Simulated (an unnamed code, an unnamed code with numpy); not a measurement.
## YN: pressure against V/V0, fitted and tested on a withheld row

System: YN, 1 Y and 1 N in the cell, space group Fm-3m. Cell as run: a = 3.462, b = 3.462, c = 3.462 Å, angles 60.0, 60.0, 60.0°, 2 atoms. From the study “YN: band edges against volume”.

Method: DFT r2SCAN, scalar-relativistic, plane waves, PAW; PAW set soft_1 (unnamed code). Settings shared by all rows: cutoff 600 eV, 10×10×10 k-mesh. A parabola through the 5 volumes nearest rest with the conduction minimum at X gives dE_g/dlnV = 1.67 eV at V/V0 = 1, and the pressures give a bulk modulus of 170 GPa there, so the gap moves by -10 meV/GPa. Semilocal functionals usually give gaps that are too small, and light masses that are too light along with them. Spin–orbit coupling is left out, which can shift and split bands of the heavier elements.

Symmetry fixes shape and sites; hole masses are thermal values and scatter by a few per cent.

Results; the value marked ? is withheld:

| V/V0 | pressure (GPa) |
| --- | --- |
| 0.88 | 28.26 |
| 0.91 | 19.45 |
| 0.94 | 11.93 |
| 0.96 | 7.53 |
| 0.98 | 3.57 |
| 1 | 0.00 |
| 1.02 | -3.22 |
| 1.04 | -6.12 |
| 1.06 | ? |

**Question.** Choose a law, fit it, and give the withheld pressure (V/V0 = 1.06).

**Law.** The bulk modulus is B = −dP/d ln V, and it changes with volume, so the pressure is fitted as a parabola in u = ln(V/0.98). In symbols, P = c0 + c1 u + c2 u², with pressure in GPa.

**Fit.** Least squares on 8 rows gives c0 = 3.5316, c1 = -185.603 and c2 = 405.942.

| V/V0 | u | computed | fit | computed − fit |
| --- | --- | --- | --- | --- |
| 0.88 | -0.10763 | 28.26 | 28.211 | 0.049 |
| 0.91 | -0.074108 | 19.45 | 19.516 | -0.066 |
| 0.94 | -0.041673 | 11.93 | 11.971 | -0.041 |
| 0.96 | -0.020619 | 7.53 | 7.531 | -0.001 |
| 0.98 | 0 | 3.57 | 3.532 | 0.038 |
| 1 | 0.020203 | 0.00 | -0.052 | 0.052 |
| 1.02 | 0.040005 | -3.22 | -3.244 | 0.024 |
| 1.04 | 0.059423 | -6.12 | -6.064 | -0.056 |

At V = 0.98, where u = 0, the slope gives B = −dP/d ln V = 186 GPa. The fit crosses zero pressure at u = 0.0199, V = 0.9997.

**Prediction.** At V/V0 = 1.06, u = 0.078472, so the law predicts -8.533 GPa. The computed value is -8.74 GPa, 0.207 below the prediction (2.4 % of it). The row lies beyond the fitted rows, so this is an extrapolation. The miss is 4.6 times the rms residual of the fit, 0.045.

Measured cost of this study's runs, whether or not they are used above (unnamed code, r2SCAN, YN, 2 atoms, cutoff 600 eV), all on 4 threads of Intel Xeon Platinum 8488C (Sapphire Rapids), shared host:

| run | k-mesh | dense mesh | runs | wall time |
| --- | --- | --- | --- | --- |
| SCF | 6×6×6 | – | 1 | 0.8 s |
| cell relaxation | 10×10×10 | – | 2 | 3.5 to 3.8 s each |
| SCF | 10×10×10 | – | 9 | 0.98 to 1.4 s each |
| SCF, dense-mesh levels and bands, from a saved state | 10×10×10 | 14×14×14 | 6 | 1.4 to 1.8 s each |
| SCF and states at listed k-points, from a saved state | 10×10×10 | – | 9 | 1.3 to 1.7 s each |
| SCF, dense-mesh levels and bands, from a saved state | 10×10×10 | 16×16×16 | 3 | 1.6 to 1.7 s each |

Each time is that of one step. Some steps read the files of earlier runs, which need not all be listed here.

[Hosts, paths, dates, database ids (printed as entryN), source tags and the programs' standing remarks are cut or masked in the printed files.]
